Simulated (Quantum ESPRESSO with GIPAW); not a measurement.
# Solid-state NMR of K2MgF4 by GIPAW

Wanted: NMR shieldings for each site of K2MgF4.

Main program and level: Quantum ESPRESSO with GIPAW 8.0dev (patched build); DFT, PBEsol, plane-wave PAW (pslibrary 1.0.0 recipes), scalar-relativistic, GIPAW; a patched development version of the program.

## Step 1: The structure

Symmetry: I4/mmm, No. 139, tetragonal system. Conventional cell: a = 3.954 Å, b = 3.954 Å, c = 13.120 Å, α = 90.00°, β = 90.00°, γ = 90.00°. Nearest to K lie 9 F at 2.61 to 2.80 Å. Mg has 6 F at 1.98 to 2.01 Å nearest. Nearest to F lie 1 Mg at 2.01 Å and 5 K at 2.61 to 2.80 Å. F has 2 Mg at 1.98 Å and 4 K at 2.77 Å nearest. Farther neighbours and most contacts between anions are not listed.

The cell is a computed entry of the Materials Project; it need not be the form that is stable at ambient conditions.

This structure had its atoms relaxed beforehand (DFT, PBEsol, plane-wave PAW (pslibrary 1.0.0 recipes), Quantum ESPRESSO with GIPAW), starting from the database entry, since shieldings follow bond lengths closely.

## Step 2: The SCF step

The shielding is a linear response of the occupied states, which this run provides. It is converged far beyond what an energy needs, since the response uses the wavefunctions themselves. No empty states are asked for: the response is solved without them. The mesh has a spacing of 0.45 Å⁻¹ at most. The PAW files were made with ld1.x from the pslibrary 1.0.0 recipes, with GIPAW reconstruction switched on (the recipe of F slightly mended, as the packaged one fails to give a sound file).

File scf.in:

```
&control
  calculation = 'scf'
  prefix = 'x'
  outdir = './tmp/'
  pseudo_dir = './'
/
&system
  ibrav = 0
  nat = 7
  ntyp = 3
  ecutwfc = 65
  ecutrho = 390
  nbnd = 28
/
&electrons
  conv_thr = 1.0d-10
  mixing_beta = 0.7
  electron_maxstep = 100
/
ATOMIC_SPECIES
  K 39.098 K.pbesol-spn-kjpaw_psl.1.0.0-gipaw.UPF
  Mg 24.305 Mg.pbesol-spnl-kjpaw_psl.1.0.0-gipaw.UPF
  F 18.998 F.pbesol-n-kjpaw_psl.1.0.0-gipaw.UPF
CELL_PARAMETERS angstrom
  -1.97677708 1.97677708 6.56015122
  1.97677708 -1.97677708 6.56015122
  1.97677708 1.97677708 -6.56015122
ATOMIC_POSITIONS crystal
  K 0.35228224 0.35228224 0.00000000
  K 0.64771776 0.64771776 0.00000000
  Mg -0.00000000 -0.00000000 -0.00000000
  F 0.15301563 0.15301563 0.00000000
  F 0.84698437 0.84698437 0.00000000
  F 0.00000000 0.50000000 0.50000000
  F 0.50000000 0.00000000 0.50000000
K_POINTS automatic
  5 5 5 0 0 0
```

Launch:

```
$ mpirun -np 4 pw.x -nk 4 -in scf.in > scf.out
```

Output:

```text
using ibrav=0 with symmetry is DISCOURAGED, use correct ibrav instead

     bravais-lattice index     =            0
     lattice parameter (alat)  =      13.4756  a.u.
     unit-cell volume          =     691.9677 (a.u.)^3
     number of atoms/cell      =            7
     number of atomic types    =            3
     number of electrons       =        56.00
     number of Kohn-Sham states=           28
     kinetic-energy cutoff     =      65.0000  Ry
     charge density cutoff     =     390.0000  Ry
     scf convergence threshold =      1.0E-10
     mixing beta               =       0.7000
     number of iterations used =            8  plain     mixing
     Exchange-correlation= SLA-PW-PSX-PSC
                           (   1   4  10   8   0   0   0)
[...]
K                 9.00    39.09800     K ( 1.00)
     Mg               10.00    24.30500     Mg( 1.00)
     F                 7.00    18.99800     F ( 1.00)

     16 Sym. Ops., with inversion, found
[...]
number of k points=    18
[...]
Dense  grid:    90105 G-vectors     FFT dimensions: (  90,  90,  90)

     Smooth grid:    48943 G-vectors     FFT dimensions: (  72,  72,  72)

     Check: negative core charge=   -0.000008

     Initial potential from superposition of free atoms

     starting charge      55.9620, renormalised to      56.0000
     Starting wfcs are   37 randomized atomic wfcs

     Self-consistent Calculation

     iteration #  1     ecut=    65.00 Ry     beta= 0.70
     Davidson diagonalization with overlap
     ethr =  1.00E-02,  avg # of iterations =  2.0

     total energy              =    -598.92966102 Ry
     estimated scf accuracy    <       0.79457451 Ry

     iteration #  2     ecut=    65.00 Ry     beta= 0.70
     Davidson diagonalization with overlap
     ethr =  1.42E-03,  avg # of iterations =  3.9

     total energy              =    -599.13274168 Ry
     estimated scf accuracy    <       0.94893768 Ry

     iteration #  3     ecut=    65.00 Ry     beta= 0.70
     Davidson diagonalization with overlap
     ethr =  1.42E-03,  avg # of iterations =  2.0

     total energy              =    -599.31825445 Ry
     estimated scf accuracy    <       0.00658127 Ry

[...]
total energy              =    -599.32346195 Ry
[...]
iteration # 12     ecut=    65.00 Ry     beta= 0.70
     Davidson diagonalization with overlap
     ethr =  5.88E-12,  avg # of iterations =  2.7

     total energy              =    -599.32346195 Ry
     estimated scf accuracy    <          8.0E-10 Ry

     iteration # 13     ecut=    65.00 Ry     beta= 0.70
     Davidson diagonalization with overlap
     ethr =  1.43E-12,  avg # of iterations =  2.0

     End of self-consistent calculation
     [one-electron energies left out]

!    total energy              =    -599.32346195 Ry
     total all-electron energy =     -3602.870625 Ry
     estimated scf accuracy    <          5.0E-11 Ry

     The total energy is the sum of the following terms:
     one-electron contribution =    -260.56641251 Ry
     hartree contribution      =     156.43037644 Ry
     xc contribution           =     -77.86473149 Ry
     ewald contribution        =    -252.30286484 Ry
     one-center paw contrib.   =    -165.01982955 Ry

     convergence has been achieved in  13 iterations
[...]
JOB DONE.
```

Run time: 53 s. Hardware: 4 MPI ranks of Arm Neoverse V2, shared host; peak memory 0.94 GiB; 3.5 min of CPU time.

It converged in 13 cycles to an estimated accuracy of 5e-11 Ry, on 18 irreducible k-points.

## Step 3: Magnetic response

The job finds the current that a weak uniform field induces (applied as a long wave, q_gipaw) and the field that this current makes at each nucleus. On atoms with p or d valence electrons much of the paramagnetic part arises close to the nucleus, where the PAW partial waves rebuild the true states. pawproj makes the reconstruction use the PAW data sets' own projectors.

File nmr.in:

```
&inputgipaw
  job = 'nmr'
  prefix = 'x'
  tmp_dir = './tmp/'
  restart_mode = 'from_scratch'
  verbosity = 'low'
  q_gipaw = 0.01
  spline_ps = .true.
  conv_threshold = 1.0d-11
  use_nmr_macroscopic_shape = .false.
  pawproj(1) = .true.
  pawproj(2) = .true.
  pawproj(3) = .true.
/
```

Launch:

```
$ mpirun -np 4 gipaw.x -in nmr.in > nmr.out
```

Output:

```text
[banner, memory and clock lines left out]
[a note of our patched build left out]

     Parallelizing q-star over 1 images

     IMPORTANT: XC functional enforced from input :
     Exchange-correlation= PBESOL
                           (   1   4  10   8   0   0   0)
     Any further DFT definition will be discarded
     Please, verify this is what you really want

     Check: negative core charge=   -0.000008
[...]
projs nearly linearly dependent: l=0  n1,n2= 1, 2  s=  0.99583929
[...]
alpha_pv=    140.5210 eV

     spline_ps is .false., expect some extrapolation errors

     q-space interpolation up to    78.00 Rydberg

     GIPAW job: nmr
     NMR macroscopic correction: no
[...]
Computing the magnetic susceptibility     isolve=0    ethr=  0.1000E-10
     Starting from scratch
     k-point #    1 of    18      pool #  1    cpu time:       1.1
[...]
End of magnetic susceptibility calculation

     f-sum rule (1st term):
           -48.2948          0.0000          0.0000
             0.0000        -48.2948         -0.0000
             0.0000          0.0000        -48.2899

     f-sum rule (2nd term):
            -1.7629         -0.0000          0.0000
             0.0000         -1.7629          0.0000
             0.0000          0.0000         -1.7677

     f-sum rule (should be   -50.0537):
           -50.0577          0.0000          0.0000
             0.0000        -50.0577         -0.0000
             0.0000          0.0000        -50.0576

[... susceptibilities left out ...]
     Contributions to the NMR chemical shifts: -------------------------------

     Macroscopic shape contribution in ppm:                    0.00
             0.0000          0.0000          0.0000
             0.0000          0.0000          0.0000
             0.0000          0.0000          0.0000

     Core contribution in ppm:

     Atom  1  K   pos: (  0.000000 -0.000000  0.648165)  core sigma:        1192.38
     Atom  2  K   pos: ( -0.000000  0.000000  1.191737)  core sigma:        1192.38
     Atom  3  Mg  pos: (  0.000000  0.000000  0.000000)  core sigma:         412.20
     Atom  4  F   pos: (  0.000000 -0.000000  0.281534)  core sigma:         305.83
     Atom  5  F   pos: ( -0.000000  0.000000  1.558368)  core sigma:         305.83
     Atom  6  F   pos: (  0.277210  0.000000  0.000000)  core sigma:         305.83
     Atom  7  F   pos: (  0.000000  0.277210  0.000000)  core sigma:         305.83

     Bare contribution in ppm:

     Atom  1  K   pos: (  0.000000 -0.000000  0.648165)  bare sigma:         118.14
[...]
Atom  2  K   pos: ( -0.000000  0.000000  1.191737)  bare sigma:         118.14
[...]
Atom  3  Mg  pos: (  0.000000  0.000000  0.000000)  bare sigma:          94.83
[...]
Atom  4  F   pos: (  0.000000 -0.000000  0.281534)  bare sigma:          91.29
[...]
Atom  5  F   pos: ( -0.000000  0.000000  1.558368)  bare sigma:          91.29
[...]
Atom  6  F   pos: (  0.277210  0.000000  0.000000)  bare sigma:          94.53
[...]
Atom  7  F   pos: (  0.000000  0.277210  0.000000)  bare sigma:          94.53
[...]
Diamagnetic contribution in ppm:

     Atom  1  K   pos: (  0.000000 -0.000000  0.648165)  dia sigma:          -3.51
[...]
Atom  2  K   pos: ( -0.000000  0.000000  1.191737)  dia sigma:          -3.51
[...]
Atom  3  Mg  pos: (  0.000000  0.000000  0.000000)  dia sigma:         168.90
[...]
Atom  4  F   pos: (  0.000000 -0.000000  0.281534)  dia sigma:          43.09
[...]
Atom  5  F   pos: ( -0.000000  0.000000  1.558368)  dia sigma:          43.09
[...]
Atom  6  F   pos: (  0.277210  0.000000  0.000000)  dia sigma:          43.39
[...]
Atom  7  F   pos: (  0.000000  0.277210  0.000000)  dia sigma:          43.39
[...]
Paramagnetic contribution in ppm:

     Atom  1  K   pos: (  0.000000 -0.000000  0.648165)  para sigma:        -229.26
[...]
Atom  2  K   pos: ( -0.000000  0.000000  1.191737)  para sigma:        -229.26
[...]
Atom  3  Mg  pos: (  0.000000  0.000000  0.000000)  para sigma:         245.50
[...]
Atom  4  F   pos: (  0.000000 -0.000000  0.281534)  para sigma:         175.32
[...]
Atom  5  F   pos: ( -0.000000  0.000000  1.558368)  para sigma:         175.32
[...]
Atom  6  F   pos: (  0.277210  0.000000  0.000000)  para sigma:         180.03
[...]
Atom  7  F   pos: (  0.000000  0.277210  0.000000)  para sigma:         180.03
[...]
Paramagnetic US occ-occ contribution in ppm:

     Atom  1  K   pos: (  0.000000 -0.000000  0.648165)  para_oo sigma:          -1.41
[...]
Atom  2  K   pos: ( -0.000000  0.000000  1.191737)  para_oo sigma:          -1.41
[...]
Atom  3  Mg  pos: (  0.000000  0.000000  0.000000)  para_oo sigma:          -2.02
[...]
Atom  4  F   pos: (  0.000000 -0.000000  0.281534)  para_oo sigma:          -0.58
[...]
Atom  5  F   pos: ( -0.000000  0.000000  1.558368)  para_oo sigma:          -0.58
[...]
Atom  6  F   pos: (  0.277210  0.000000  0.000000)  para_oo sigma:          -1.65
[...]
Atom  7  F   pos: (  0.000000  0.277210  0.000000)  para_oo sigma:          -1.65
[...]
Paramagnetic US L_R Q_R contribution in ppm:

     Atom  1  K   pos: (  0.000000 -0.000000  0.648165)  para_lq sigma:         100.83
[...]
Atom  2  K   pos: ( -0.000000  0.000000  1.191737)  para_lq sigma:         100.83
[...]
Atom  3  Mg  pos: (  0.000000  0.000000  0.000000)  para_lq sigma:        -366.87
[...]
Atom  4  F   pos: (  0.000000 -0.000000  0.281534)  para_lq sigma:        -311.39
[...]
Atom  5  F   pos: ( -0.000000  0.000000  1.558368)  para_lq sigma:        -311.39
[...]
Atom  6  F   pos: (  0.277210  0.000000  0.000000)  para_lq sigma:        -302.89
[...]
Atom  7  F   pos: (  0.000000  0.277210  0.000000)  para_lq sigma:        -302.89
[...]
Total NMR chemical shifts in ppm: ---------------------------------------
     (adopting the Simpson convention for anisotropy and asymmetry)-----------

     Atom  1  K   pos: (  0.000000 -0.000000  0.648165)  Total sigma:        1177.17
          1172.9745         -0.0000         -0.0000
            -0.0000       1172.9745         -0.0000
            -0.0000         -0.0000       1185.5475

     K       1    anisotropy:     12.57    eta:    0.0000
[...]
Atom  2  K   pos: ( -0.000000  0.000000  1.191737)  Total sigma:        1177.17
[... its tensor is left out ...]
     Atom  3  Mg  pos: (  0.000000  0.000000  0.000000)  Total sigma:         552.54
           551.9317          0.0000          0.0000
             0.0000        551.9317         -0.0000
             0.0000         -0.0000        553.7584

     Mg      3    anisotropy:      1.83    eta:    0.0000
[...]
Atom  4  F   pos: (  0.000000 -0.000000  0.281534)  Total sigma:         303.55
           298.1565         -0.0000          0.0000
             0.0000        298.1565          0.0000
             0.0000         -0.0000        314.3415

     F       4    anisotropy:     16.18    eta:    0.0000
[...]
Atom  5  F   pos: ( -0.000000  0.000000  1.558368)  Total sigma:         303.55
[... its tensor is left out ...]
     Atom  6  F   pos: (  0.277210  0.000000  0.000000)  Total sigma:         319.23
           319.7515         -0.0000          0.0000
            -0.0000        319.3988         -0.0000
            -0.0000         -0.0000        318.5500

     F       6    anisotropy:     -1.03    eta:    0.5160
[...]
Atom  7  F   pos: (  0.000000  0.277210  0.000000)  Total sigma:         319.23
[... its tensor is left out ...]
```

It took 14 min on 4 MPI ranks; peak memory 0.76 GiB.

The f-sum rule is met to 0.0040 of 50.1 (0.008 %). Converged shieldings require that this miss be small, but a small miss does not prove them.

From the symmetric part of each tensor, with principal values σ11 ≤ σ22 ≤ σ33: σ_iso is their mean, the span is σ33 − σ11 and the skew 3(σ_iso − σ22)/span. (gipaw.x prints an anisotropy in another convention.)

| site | atom no. | atoms in cell | σ_iso (ppm) | span (ppm) | skew |
| --- | --- | --- | --- | --- | --- |
| K | 1 | 2 | 1177.2 | 12.6 | 1.00 |
| Mg | 3 | 1 | 552.5 | 1.8 | 1.00 |
| F(1) | 4 | 2 | 303.6 | 16.2 | 1.00 |
| F(2) | 6 | 2 | 319.2 | 1.2 | -0.41 |

The macroscopic shape term is switched off. For a spherical sample the valence susceptibility of this run would add about 9 ppm to every site, a rough estimate, since the susceptibility converges slowly and lacks part of the PAW terms. Differences within the crystal don't depend on it, but shieldings of different compounds can't be compared to better than a few ppm without it.

An axis of order three or more runs through K, Mg and F(1), so two principal values coincide and the skew is ±1. In this run the largest span is that of F(1) (site symmetry 4mm), with principal values 298.2, 298.2 and 314.3 ppm. On F(1) the most shielded direction lies along its short bond to Mg: a field along the bond can't mix the bonding orbital with those across it, so the paramagnetic term is smallest there.

25Mg and 39K also have a quadrupolar coupling here. It is not given: on PAW files the efg job of this gipaw.x leaves out the augmentation charge of neighbouring atoms and can miss by tens of per cent.

## Step 4: Sites, surroundings and shifts

Spectra are read against a reference compound, and shifts rise as shieldings fall. A slope other than one corrects for the functional's tendency to overstate or understate differences of shielding.

To turn shieldings into shifts, lines fitted to measured solids are used. 19F: δ = (90.6 − σ) / 1.258, zero at CFCl3, fitted to 14 measured values, from BaF2, BaLiF3, CdF2, InF3, K3YF6, KF, LiF, MgF2 and NaF and others, with a scatter of 7.1 ppm r.m.s. (CaF2 and ScF3 fall off this line, as semilocal functionals put their cations' empty d or f shells too low, and are left out), on σ without the shape term. Kinds of site that fitted badly were split off after the misses were seen, so the scatter is that of the points kept.

Covalently bonded atoms count as neighbours within 1.18 times the sum of their radii. Otherwise a cation's neighbours lie within 1.2 times its shortest bond (1.3 for large cations, each anion's radius taken off where they differ), and an anion's are the cations that count it.

| site | atom no. | atoms in cell | surroundings | bonds (Å) | δ_iso (ppm) |
| --- | --- | --- | --- | --- | --- |
| K | 1 | 2 | KF9 | 2.61 to 2.80 | - |
| Mg | 3 | 1 | MgF6 | 1.98 to 2.01 | - |
| F(1) | 4 | 2 | bound to MgK5 | 2.01 to 2.80 | -169.4 |
| F(2) | 6 | 2 | bound to Mg2K4 | 1.98 to 2.77 | -181.8 |

The 2 F sites spread over 15.7 ppm in shielding, from F(1) (least shielded) to F(2).

Simulated spectrum: 19F MAS at 60 kHz, 14.1 T (565.1 MHz), lines broadened by 2 ppm; rigid lattice, with dipolar and J couplings left out. Lines over 1.5 % of the strongest (ppm: area): -169.4: 1.00, -181.8: 1.00.

At this broadening the 2 isotropic lines are resolved; in a real sample the residual dipolar coupling among these abundant spins may hide that.

## Step 5: Cost against result

Each row names what was changed: another mesh tests the sampling of the zone.

Changes of σ_iso (ppm) against the run above (PBEsol, cutoffs 65 and 390 Ry, mesh 5×5×5, 61 min). Times are CPU times of pw.x and gipaw.x together, on 4 MPI ranks of Arm Neoverse V2, shared host; on a shared host they are rough.

| run | CPU time | f-sum miss | K | Mg | F(1) | F(2) |
| --- | --- | --- | --- | --- | --- | --- |
| mesh 3×3×3 (coarse on purpose) | 21 min | 0.012 | -1.5 | -0.1 | -2.8 | -2.1 |

## Step 6: What came out

| Property | Result |
| --- | --- |
| 19F shift | -169.4, -181.8 ppm |
| 25Mg shielding without shape term | 552.5 ppm |
| 39K shielding without shape term | 1177.2 ppm |

In words: 19F has 2 sites, in the ratio 1:1: F(1) (bound to MgK5) at a shift of -169.4 and F(2) (bound to Mg2K4) at a shift of -181.8 ppm. A finer mesh and a higher cutoff were not carried through on these files. The cheaper run with mesh 3×3×3 takes about 35 % of the time and is off by 2.8 ppm on F(1). This build of gipaw.x prints that it is not audited and that its numbers are no references by themselves. It also reports spline_ps as false although the input sets it; why was not traced.

[Banner, clock, file and message-heading lines were taken out of the pw.x and gipaw.x logs.]

[Logs are printed without paths, hosts, clocks, repeated set-up lines and the standing remarks that a program may print on its own settings, such as how far it seeks lower states.]

[Hosts, paths, dates, database ids (printed as entryN), source tags and the programs' standing remarks are cut or masked in the printed files.]

[Where no reference line passes its bar on scatter, no shift is given, so a measured shift of this compound may stand uncompared.]
